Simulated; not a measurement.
# Carriers in MgI2

Aim: where do the bands of MgI2 have their extrema, how heavy are electrons and holes, and what Seebeck coefficient follows?

Main program and level: unnamed code; DFT LDA, scalar-relativistic, plane waves, PAW; PAW set soft_1.

The database entry behind the starting cell has ideal inner coordinates that were not refined, so it need not match the best structure at ambient conditions.

**1. The starting structure**

Symmetry: P-3m1, No. 164, trigonal system. Conventional cell: a = 4.140 Å, b = 4.140 Å, c = 6.880 Å, α = 90.00°, β = 90.00°, γ = 120.00°. Nearest to Mg lie 6 I at 2.94 Å. Nearest to I lie 3 Mg at 2.94 Å. Farther neighbours and most contacts between anions are not listed.

As a file:

```cif
data_structure
_symmetry_space_group_name_H-M 'P 1'
_symmetry_Int_Tables_number 1
_cell_length_a 4.1400
_cell_length_b 4.1400
_cell_length_c 6.8800
_cell_angle_alpha 90.000
_cell_angle_beta 90.000
_cell_angle_gamma 120.000
_cell_volume 102.12
loop_
_atom_site_label
_atom_site_type_symbol
_atom_site_fract_x
_atom_site_fract_y
_atom_site_fract_z
_atom_site_occupancy
Mg1 Mg 0.00000 0.00000 0.00000 1
I2 I 0.33333 0.66667 0.25000 1
I3 I 0.66667 0.33333 0.75000 1
```

**2. A first look on a coarse mesh**

A coarse mesh with broad smearing shows cheaply whether there is a gap and how far the cell is from rest. The later settings follow from it.

Input file input.yaml:

```yaml
crystal:
  lattice:
    - [4.14, 0.0, 0.0]
    - [-2.07, 3.585345, 0.0]
    - [0.0, 0.0, 6.88]
  atoms:
    - { symbol: Mg, position: [0.0, 0.0, 0.0] }
    - { symbol: I, position: [0.333333, 0.666667, 0.25] }
    - { symbol: I, position: [0.666667, 0.333333, 0.75] }
kpoints:
  mp_grid: { grid: [6, 6, 4] }
hamiltonian:
  xc: lda
  pseudopotentials: { kind: paw, paw: { folder: soft_1 }, xc_functional: pbe }
scf:
  occupations: { method: gaussian, width: 0.05 }
output:
  forces: true
  stress: true
  eigenvalues: true
```

Started as:

```sh
$ dft run input.yaml --threads 4 --pin off --max-ram 10240MiB --backend cpu --events-out ev --progress --plain --runs-dir out
```

Numbers of over 12 decimals in the logs are rounded to 6 here.

What it wrote:

```text
Warning: the atoms were moved onto the symmetric positions of the space group found under crystal.symmetry.tolerance 1.0e-5 (fractional; no operation is sought that the atoms, as they stand in a round, miss by more than twice it, and no atom is moved by as much as it), and the run uses the moved positions. Before a round's move an operation carried an atom to 4.14e-6 Å from where it should land, the largest such dist [...]
Engine: dft, aarch64-unknown-linux-gnu
Pseudopotentials: kind: paw
Pseudopotential: Mg, paw, valence charge 10, recommended cutoff 420 eV (normal), soft_1/Mg.paw
Pseudopotential: I, paw, valence charge 17, recommended cutoff 420 eV (normal), soft_1/I.paw
Functional definition: SPW92
  exchange = slater_x
  correlation = pw_c
Crystal: 3 atoms, lattice volume = 102.122 Å³
Basis set: ecut = 420 eV, 1979 PW (Γ)
Bands: 27, of which v1, the nominal top of the filled ones, is band 22 counted from 1 (21 counted from 0)
Symmetry: 12 space group operations
Space group: P-3m1 (ITA 164), of the structure as read, at distance tolerance 4.7e-5 Å
k-points: 24 of 144
Non-local potential: Mg, projectors of the file, l = 0: 3, l = 1: 2, l = 2: 1
Non-local potential: I, projectors of the file, l = 0: 2, l = 1: 2, l = 2: 2, l = 3: 1
PAW form: soft (Blöchl's): semilocal exchange-correlation on the pseudo side does not see the compensation charge
PAW frozen core: Mg, regenerated for the run's functional, and the local potential with it (the file was generated under x = pbe(κ = 0.804, μ = 0.219515), c = pbe(β = 0.066725))
PAW frozen core: I, regenerated for the run's functional, and the local potential with it (the file was generated under x = pbe(κ = 0.804, μ = 0.219515), c = pbe(β = 0.066725))
PAW one-centre angular grid: Mg, 110 points (default); XC on 64 Gauss nodes
PAW one-centre angular grid: I, 590 points (default); XC on 64 Gauss nodes
Initial density: superposition of atomic densities (chi_scale 0.1, normalization cell, long waves kept (reshape's long-wave potential 0.17 eV rms))
Initial wavefunctions: pseudopotential atomic-orbital guess
Functional: x = slater, c = lda
SCF iter   1: F=—  HF=-16617.740611 eV  |F-HF|=—  |Δ(HF+E_count)|=         —  Δρ=3.93e-2  dr2=4.05e0  ethr=3.10e-3  ⟨swp⟩=8.6  Hψ=3758  notcnv=0
preconditioner: auto → Resta (q_TF=auto, 2.371 Å⁻¹)  ε∞=3.3  [insulator: Δε(μ)=2.443 eV  Ē_g=9.604 eV  σ=0.050 eV  W_gap=1.00  n_scr=22 (ndim 8)  ℏωp=14.7 eV  f_vac=0.053  D(μ)=0.00/eV (n_scr^D=0)  ε∞_Penn≈3.3]
SCF iter   2: F=—  HF=-16616.718287 eV  |F-HF|=—  |Δ(HF+E_count)|=    1.02e0  Δρ=1.56e-2  dr2=3.21e-1  ethr=3.10e-3  ⟨swp⟩=3.8  Hψ=1578  notcnv=0  defer=24
SCF iter   3: F=—  HF=-16616.654697 eV  |F-HF|=—  |Δ(HF+E_count)|=   6.36e-2  Δρ=5.47e-3  dr2=2.82e-2  ethr=7.30e-4  ⟨swp⟩=3.4  Hψ=933  notcnv=0
automatic band count: iteration 3 solves 26 bands in place of 27: the levels show a gap, and the empty bands left out lie too high to hold charge; the band table lists the bands solved (type scf.n_extra_bands for more)
SCF iter   4: F=—  HF=-16616.651937 eV  |F-HF|=—  |Δ(HF+E_count)|=   2.76e-3  Δρ=6.94e-4  dr2=5.86e-4  ethr=6.40e-5  ⟨swp⟩=2.2  Hψ=1255  notcnv=0
SCF iter   5: F=—  HF=-16616.651951 eV  |F-HF|=—  |Δ(HF+E_count)|=   1.39e-5  Δρ=1.44e-4  dr2=1.98e-5  ethr=1.33e-6  ⟨swp⟩=2.0  Hψ=816  notcnv=0
SCF iter   6: F=—  HF=-16616.651956 eV  |F-HF|=—  |Δ(HF+E_count)|=   5.72e-6  Δρ=3.56e-5  dr2=2.16e-6  ethr=4.51e-8  ⟨swp⟩=2.0  Hψ=1128  notcnv=0
SCF iter   7: F=—  HF=-16616.651957 eV  |F-HF|=—  |Δ(HF+E_count)|=   7.52e-7  Δρ=7.52e-6  dr2=1.02e-7  ethr=4.92e-9  ⟨swp⟩=2.0  Hψ=1128  notcnv=0
SCF iter   8: F=-16616.651957 eV  HF=-16616.651957 eV  |F-HF|=5.30e-9  |Δ(HF+E_count)|=   1.00e-7  Δρ=3.02e-6  dr2=1.12e-8  ethr=2.27e-10  ⟨swp⟩=7.2  Hψ=2761  notcnv=0
SCF 1 converged in 8 iterations: F = -16616.651957 eV  dr2 = 1.12e-8
  greatest PAW one-centre occupation: 1.000 electrons in one spin orbital (limit 2), on the Mg atom at site 0 (counted from 0), in its partial waves of l = 0
SCF converged after 8 iterations
Free energy (F): -16616.651957 eV
Harris-Foulkes:  -16616.651957 eV  (|F-HF|=5.30e-9)
Internal energy: -16616.651957 eV  (E = F + TS)
E sigma→0 (E₀):  -16616.651957 eV
Fermi energy:    6.430876 eV
--- Per-component energies (eV) ---
  E_band       = -1128.142919
  E_kinetic    = 390.397925
  E_local      = -6197.072252  (includes V_loc(G=0)·N_el)
  E_nonlocal   = 439.368230
  E_hartree    = 2603.782106
  E_xc         = -241.256339
  E_vxc        = -256.731800  (∫ρ·V_xc dr)
  E_paw        = -9536.326608  (= ΣΔE_a)
  E_vpaw       = -711.663143  (= ΣTr[D̂ρ^β])
  E_aug_tail   = -0.005041  (compensation charges beyond the density's cutoff)
  E_ewald      = -4077.252840
  E_core_change = 1.712860  (= ΣΔE_core)
  E_smearing   = -0.000000  (= −TS)
  E_closure    = 0.000000  (closes the sum)
  Σ components = -16616.651957   (vs F -16616.651957, Δ=0.00e0)
--- Forces (eV/Å), atoms counted from 1 ---
  atom   1  Mg     0.00000000    -0.00000000     0.00000000
  atom   2  I     -0.00000000     0.00000000    -0.37461605
  atom   3  I      0.00000000    -0.00000000     0.37461605
  max |Σ_I F_I| component: 1.39e-17 eV/Å
--- Stress (GPa, compression-positive) ---
       -1.800267       0.000000      -0.000000
        0.000000      -1.800267      -0.000000
       -0.000000      -0.000000      -2.382507
  P = ⅓ Tr σ = -1.9943 GPa (-19.943 kbar)
--- Band table (eV; the first three rows and the last of 24) ---
  k-point 0: bands = [... 18 lower, 4.4021, 4.7450, 4.7673, 4.7673, 8.1338, 9.4617, 11.4901, 11.4901]
  k-point 1: bands = [... 18 lower, 4.4486, 4.4486, 4.7189, 4.7189, 8.7319, 9.5059, 11.3815, 11.3815]
  k-point 2: bands = [... 18 lower, 4.5266, 4.5266, 4.6390, 4.6390, 9.2756, 9.5109, 11.2913, 11.2913]
  k-point 23: bands = [... 18 lower, 2.0076, 2.4981, 4.2125, 4.2125, 9.3300, 10.2274, 10.2274, 11.7816]
```

Elapsed: 0.87 s, on 4 threads of Arm Neoverse V2, shared host; peak memory 0.36 GiB.

This step gave:

- free energy: -16616.6520 eV
- pressure: -1.994 GPa
- energy per atom: -5538.8840 eV
- volume per atom: 34.04 Å³/atom
- VBM k: 0, 0, 0
- CBM k: 0, -0.5, -0.5
- gap on the ground-state mesh: 3.327 eV
- direct gap on the ground-state mesh: 3.366 eV

Force by atom:

```
atom  x (eV/Å)  y (eV/Å)  z (eV/Å)   size
 Mg1     0.000     0.000     0.000  0.000
  I2     0.000     0.000    -0.375  0.375
  I3     0.000     0.000     0.375  0.375
```

The cell starts stretched (-2.0 GPa), and the mesh shows a gap of 3.33 eV.

**3. Run at the given cell**

The cell keeps its given size, so that the results do not carry the functional's error in volume. The ions relax in it.

input.yaml, the sections that differ from step 2:

```yaml
scf:
  occupations: { method: gaussian, width: 0.02 }
output:
  forces: true
  stress: true
  eigenvalues: true
  populations: true
  write_density: true
  write_potential: true
  elf: true
  volumetric_format: npy
relax:
  adjacent_minimum: "off"
  f_tol: 0.001
  max_steps: 60
# crystal, kpoints, hamiltonian: as in step 2
```

What it wrote:

```text
[...]
Warning: output.stress: scf.convergence.dr2_threshold = 1e-9 eV (the default of a walk held to its f_tol) is looser than the 3e-10 eV advised for a printed stress (1e-10 eV for each atom of the cell: 3). What an SCF threshold leaves in a stress goes as its square root, and in the free energy as the threshold itself, and one threshold admits the most on a small cell: [figures from the program's tests cut] Every solve  [...]
[...]
Crystal: 3 atoms, lattice volume = 102.122 Å³
Basis set: ecut = 420 eV, 1979 PW (Γ)
Bands: 27, of which v1, the nominal top of the filled ones, is band 22 counted from 1 (21 counted from 0)
Symmetry: 12 space group operations
[...]
k-points: 24 of 144
[...]
SCF iter   1: F=—  HF=-16617.740609 eV  |F-HF|=—  |Δ(HF+E_count)|=         —  Δρ=3.93e-2  dr2=4.05e0  ethr=3.10e-3  ⟨swp⟩=8.8  Hψ=3796  notcnv=0
[...]
SCF iter   8: F=-16616.651957 eV  HF=-16616.651957 eV  |F-HF|=5.29e-9  |Δ(HF+E_count)|=   1.00e-7  Δρ=3.02e-6  dr2=1.11e-8  ethr=2.27e-10  ⟨swp⟩=17.6  Hψ=4861  notcnv=0
SCF 1 converged in 8 iterations: F = -16616.651957 eV  dr2 = 1.11e-8
[...]
relax step   1: F+E_penalty+E_count = -16616.65195727 eV  Δ(F+E_penalty+E_count) = +0.000e0 eV  max|allowed force component| = 3.746e-1 eV/Å  Δτ_max = 0.0000 Å  (8 SCF iters, dr2 threshold 1.00e-7 eV, accepted)
[...]
iter 1 solved again at ethr=4.99e-5 eV; its pass at ethr=3.10e-3 eV (dr2=2.20e-2 eV) is discarded
[...]
SCF iter   5: F=-16616.670099 eV  HF=-16616.670099 eV  |F-HF|=3.05e-8  |Δ(HF+E_count)|=   1.52e-6  Δρ=1.48e-5  dr2=2.06e-7  ethr=1.99e-8  ⟨swp⟩=18.4  Hψ=6047  notcnv=0
SCF 2 converged in 5 iterations: F = -16616.670099 eV  dr2 = 2.06e-7
relax step   2: F+E_penalty+E_count = -16616.67009902 eV  Δ(F+E_penalty+E_count) = -1.814e-2 eV  max|allowed force component| = 2.437e-1 eV/Å  Δτ_max = 0.1230 Å  (5 SCF iters, dr2 threshold 8.77e-6 eV, accepted)
SCF iter   1: F=—  HF=-16616.681945 eV  |F-HF|=—  |Δ(HF+E_count)|=         —  Δρ=1.68e-3  dr2=3.10e-3  ethr=6.26e-5  ⟨swp⟩=6.8  Hψ=2033  notcnv=0  defer=24
[...]
SCF iter   4: F=-16616.681124 eV  HF=-16616.681124 eV  |F-HF|=1.05e-7  |Δ(HF+E_count)|=   9.34e-6  Δρ=5.06e-5  dr2=2.68e-6  ethr=8.44e-9  ⟨swp⟩=17.2  Hψ=5718  notcnv=0
SCF 3 converged in 4 iterations: F = -16616.681124 eV  dr2 = 2.68e-6
relax step   3: F+E_penalty+E_count = -16616.68112437 eV  Δ(F+E_penalty+E_count) = -1.103e-2 eV  max|allowed force component| = 2.220e-2 eV/Å  Δτ_max = 0.0505 Å  (4 SCF iters, dr2 threshold 3.71e-6 eV, accepted)
[...]
relax step   4: F+E_penalty+E_count = -16616.68122115 eV  Δ(F+E_penalty+E_count) = -9.677e-5 eV  max|allowed force component| = 1.064e-3 eV/Å  Δτ_max = 0.0041 Å  (4 SCF iters, dr2 threshold 3.08e-8 eV, accepted)
[...]
relax step   5: F+E_penalty+E_count = -16616.68122115 eV  Δ(F+E_penalty+E_count) = -3.565e-10 eV  max|allowed force component| = 1.068e-3 eV/Å  Δτ_max = 0.0000 Å  (3 SCF iters, accepted)
SCF iter   1: F=—  HF=-16616.681221 eV  |F-HF|=—  |Δ(HF+E_count)|=         —  Δρ=7.30e-6  dr2=5.75e-8  ethr=1.28e-9  ⟨swp⟩=3.2  Hψ=1368  notcnv=0
[...]
SCF iter   3: F=-16616.681221 eV  HF=-16616.681221 eV  |F-HF|=3.06e-10  |Δ(HF+E_count)|=   3.42e-9  Δρ=7.34e-7  dr2=9.29e-10  ethr=2.27e-12  ⟨swp⟩=9.9  Hψ=4060  notcnv=0
SCF 6 converged in 3 iterations: F = -16616.681221 eV  dr2 = 9.29e-10
relax step   6: F+E_penalty+E_count = -16616.68122137 eV  Δ(F+E_penalty+E_count) = -2.218e-7 eV  max|allowed force component| = 4.092e-5 eV/Å  Δτ_max = 0.0002 Å  (3 SCF iters, accepted)
SCF converged after 3 iterations
Free energy (F): -16616.681221 eV
[...]
Internal energy: -16616.681221 eV  (E = F + TS)
E sigma→0 (E₀):  -16616.681221 eV
Fermi energy:    6.455979 eV
[...]
--- Forces (eV/Å), atoms counted from 1 ---
  atom   1  Mg    -0.00000000     0.00000000     0.00000000
  atom   2  I     -0.00000000     0.00000000     0.00004092
  atom   3  I      0.00000000    -0.00000000    -0.00004092
  max |Σ_I F_I| component: 4.63e-18 eV/Å
--- Stress (GPa, compression-positive) ---
       -1.048967       0.000000      -0.000000
        0.000000      -1.048967      -0.000000
       -0.000000      -0.000000      -0.617161
  P = ⅓ Tr σ = -0.9050 GPa (-9.050 kbar)
--- Band table (eV; the first three rows and the last of 24) ---
  k-point 0: bands = [... 18 lower, 4.2774, 4.6685, 4.6685, 4.7545, 8.2629, 9.3610, 11.3666, 11.3666, ... 1 higher]
  k-point 1: bands = [... 18 lower, 4.3155, 4.3155, 4.6288, 4.6288, 8.7939, 9.4096, 11.2739, 11.2739, ... 1 higher]
  k-point 2: bands = [... 18 lower, 4.3673, 4.3673, 4.5753, 4.5753, 9.2527, 9.4409, 11.1947, 11.1947, ... 1 higher]
  k-point 23: bands = [... 18 lower, 1.9068, 2.4971, 4.1922, 4.1922, 9.5308, 10.4573, 10.4573, 11.9445, ... 1 higher]
--- Relaxed structure (6 steps of the walk, 6 accepted, 0 SCFs on fresh bases) ---
  F+E_penalty+E_count = -16616.68122137 eV   max|allowed force component| = 4.092e-5 eV/Å
  atoms:
    - { symbol: Mg, position: [0, 0, -3.3618672015054393e-19] }
    - { symbol: I, position: [0.333333, 0.666667, 0.238828] }
    - { symbol: I, position: [0.666667, 0.333333, 0.761172] }
--- Löwdin populations: 3 sites ---
  site symbol       q [e]
     0     Mg      8.6584
     1      I     17.5565
     2      I     17.5565
  spilling = 0.005198 (of n_electrons = 44.000000)
```

Elapsed: 4.4 s, on 4 threads; peak memory 0.4 GiB.

Relaxation path:

```
step  energy less that of the first step (eV)  largest force component (eV/Å)
   1                                   0.0000                          0.3746
   2                                  -0.0181                          0.2437
   3                                  -0.0292                          0.0222
   4                                  -0.0293                          0.0011
   5                                  -0.0293                          0.0011
   6                                  -0.0293                          0.0000
```

The run keeps the 12 symmetry operations that it works with, so distortions that break them were not tested.

The atoms that moved most (Å):

```
atom     dx     dy      dz  length
  I2  0.000  0.000  -0.077   0.077
  I3  0.000  0.000   0.077   0.077
```

The relaxed structure:

```xyz
3
Lattice="4.1400 0.0000 0.0000 -2.0700 3.5853 0.0000 0.0000 0.0000 6.8800" Properties=species:S:1:pos:R:3 pbc="T T T"
Mg    0.0000    0.0000    0.0000
I     0.0000    2.3902    1.6431
I     2.0700    1.1951    5.2369
```

This step gave:

- free energy: -16616.6812 eV
- pressure: -0.9050 GPa
- energy per atom: -5538.8937 eV
- CBM k: 0, -0.5, 0.25
- gap on the ground-state mesh: 3.403 eV
- direct gap on the ground-state mesh: 3.508 eV

ELF in the ac plane at fractional y = 0.333, with atoms of I within 0.2 Å of it. It is the smooth field of the valence electrons, not physical close to the nuclei.

Ten even steps from '_' (0.01) to '@' (0.81), each cell a mean:
```
::..____..--++##########**==
==..__..--**%%%%%%%%%%%%%%##
**--..::++%%@@%%**++**##%%@@
##--..::**@@%%**==----++%%@@
%%==..::##@@##++--==----##%%
##--__..##%%##==--++----##%%
##--__..**%%%%**------++##%%
**::__..++%%@@%%**++**##%%@@
==..____--##@@@@@@%%%%@@@@%%
..______..==##@@@@@@@@@@%%++
____________--++##%%##**--..
______________..::--::..____
..--==--::__________________
++**####++--..____________::
##%%@@%%##++::__________..==
%%@@@@@@%%##--..________--**
%%@@@@@@%%##==..________--**
%%@@@@@@@@%%==..________--**
@@@@@@@@@@##==..________--**
%%@@@@@@%%**--..________::++
**%%%%%%##==..__________..--
--======--::..__......__....
..............::--==----::..
```
Columns run along a (4.1 Å), rows up along c (6.9 Å). Atoms in or near the plane, at fractional coordinates: I at (0.67, 0.76).

Valence density in the ac plane at fractional y = 0.333, with atoms of I within 0.2 Å of it. It is the smooth field of the valence electrons, not physical close to the nuclei.

Ten steps, logarithmic in the rise over the least value, from '_' (0 e/Å³) to '@' (13 e/Å³), each cell a mean:
```
__________......::::::......
..______....::::------::::..
..______....----==++++==--::
....____..::--++##%%%%**--::
....____..::==**@@@@@@%%==--
..______..::==##@@@@@@%%==--
..______..::--++%%@@%%##==::
..________..--==++****==--::
__________..::::--------::..
____________....::::::....__
________________......______
____________________________
____________________________
____..______________________
..........__________________
..::::::....______________..
::::::::::..______________..
::::::::::....____________..
::::::::::..______________..
..::::::....______________..
............________________
..........__________________
__......__________..________
```
Columns run along a (4.1 Å), rows up along c (6.9 Å). Atoms in or near the plane, at fractional coordinates: I at (0.67, 0.76).

Electrostatic potential energy in the ac plane at fractional y = 0.333, with atoms of I within 0.2 Å of it. With pseudopotentials it is smooth inside the atoms' cores, unlike the true potential.

Values in eV, 23 rows by 14 columns, each cell a mean:
```
  6   5   5   5   6   7   8   7   7   6   6   7   8   7
  7   6   6   6   7   7   6   4  -1  -3  -2   2   6   7
  7   7   7   7   7   6   1 -10 -26 -30 -27 -17  -1   5
  7   8   8   8   8   5  -8 -27 -29 -22 -26 -31 -13   2
  7   9   9   9   8   4 -18 -32 -10   4  -5 -26 -25  -2
  7   9  10  10   8   4 -19 -32  -7   7  -2 -25 -26  -3
  8  10  10  10   9   5 -12 -30 -23 -13 -20 -31 -18   1
  9  10  11  10   9   7  -1 -16 -30 -29 -30 -24  -4   5
 10  11  11  11  10   9   6   2  -7 -12  -9  -2   5   8
 11  11  11  11  11  10   9   8   6   5   5   7   9  10
 11  11  11  11  11  11  10  10   9   9   9  10  10  11
 11  11  11  11  11  11  11  11  11  11  11  11  11  11
 11  10  10  10  11  11  11  11  11  11  11  11  11  11
 10  10   9   9  10  10  11  11  11  11  11  11  11  10
  9   8   8   8   9   9  10  11  11  11  11  11  10  10
  7   6   5   5   7   8  10  10  11  11  11  11  10   9
  6   4   3   4   6   8   9  10  11  11  11  10  10   8
  6   4   2   3   5   7   9  10  10  10  10  10   9   8
  6   4   3   4   6   8   9  10  10  10  10  10   9   8
  7   6   5   5   6   8   9  10  10  10  10  10   9   8
  7   6   5   5   7   8   9  10  10  10  10  10   9   8
  6   5   5   5   6   7   9   9  10  10  10   9   9   8
  6   5   4   5   6   7   8   9   9   9   9   9   8   8
```
Columns run along a (4.1 Å; values clipped at the 3rd and 97th percentile), rows up along c (6.9 Å). Atoms in or near the plane, at fractional coordinates: I at (0.67, 0.76).

[end of part 1 of 3]

[Launcher and loader lines and one remark on files are left out of these logs.]

[Logs are printed without paths, hosts, clocks, repeated set-up lines and the standing remarks that a program may print on its own settings, such as how far it seeks lower states.]

[Hosts, paths, dates, database ids (printed as entryN), source tags and the programs' standing remarks are cut or masked in the printed files.]
